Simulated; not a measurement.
The compound is Li2CrCl4 (C2/m).

Symmetry: C2/m, No. 12, monoclinic system. Conventional cell: a = 7.487 Å, b = 10.154 Å, c = 3.798 Å, α = 90.00°, β = 95.47°, γ = 90.00°. Nearest to Li lie 6 Cl at 2.54 to 2.79 Å. Cr has 6 Cl at 2.40 to 2.85 Å nearest. Nearest to Cl lie 2 Cr at 2.40 to 2.85 Å and 2 Li at 2.54 Å. Nearest to Cl lie 1 Cr at 2.40 Å and 4 Li at 2.54 to 2.79 Å. Farther neighbours and most contacts between anions are not listed.

```cif
data_structure
_symmetry_space_group_name_H-M 'P 1'
_symmetry_Int_Tables_number 1
_cell_length_a 6.3081
_cell_length_b 6.3081
_cell_length_c 3.7978
_cell_angle_alpha 93.246
_cell_angle_beta 93.246
_cell_angle_gamma 107.195
_cell_volume 143.71
loop_
_atom_site_label
_atom_site_type_symbol
_atom_site_fract_x
_atom_site_fract_y
_atom_site_fract_z
_atom_site_occupancy
Li1 Li 0.00000 0.50000 0.50000 1
Li2 Li 0.50000 0.00000 0.50000 1
Cr3 Cr 0.00000 0.00000 0.00000 1
Cl4 Cl 0.24177 0.24177 0.46426 1
Cl5 Cl 0.23677 0.76323 0.00000 1
Cl6 Cl 0.75823 0.75823 0.53574 1
Cl7 Cl 0.76323 0.23677 0.00000 1
```

The cell and positions are those that the Materials Project relaxed with its own functionals (PBE, PBE+U or r2SCAN), kept fixed. The program's search for lower electronic states was switched off, so nothing shows that the state found is the lowest. PAW set soft_2, made with PBE.

A constrained-RPA run (non-magnetic LDA; Cr d + anion p, bands v14 to c3, 2×2×4 mesh, medium accuracy) builds 17 functions on bands 7.7 eV wide, with 28.0 electrons in the window. The bare on-site interaction is 19.3 eV and the bare J 0.65 eV.

Q: What U and J survive the screening?

On the Cr d shell, U = 7.24 eV (38 % of the bare value), U′ = 6.16 eV, J = 0.53 eV.

The parent state is non-magnetic and the interaction static (zero frequency); U depends on the window and the orbitals, so it belongs to this model alone. A window that holds the anion p bands defines a model with explicit ligands; its U belongs to that model and is not the U of DFT+U. Coarse meshes can leave U off its limit, most where the target bands are metallic.

Measured cost: 3.7 min on 4 threads of Arm Neoverse V2, shared host (SCF and constrained RPA, LDA, Li2CrCl4, 7 atoms, k-mesh 4×4×6, cutoff 420 eV, screening k-mesh 2×2×4).

[Paths, hosts, dates, memory and timing lines, banners, echoed tables and standing remarks are left out of the program output.]

[Logs are printed without paths, hosts, clocks, repeated set-up lines and the standing remarks that a program may print on its own settings, such as how far it seeks lower states.]

[Runs of the session that timed out or met a known fault of the program may be left out.]

[Hosts, paths, dates, database ids (printed as entryN), source tags and the programs' standing remarks are cut or masked in the printed files.]
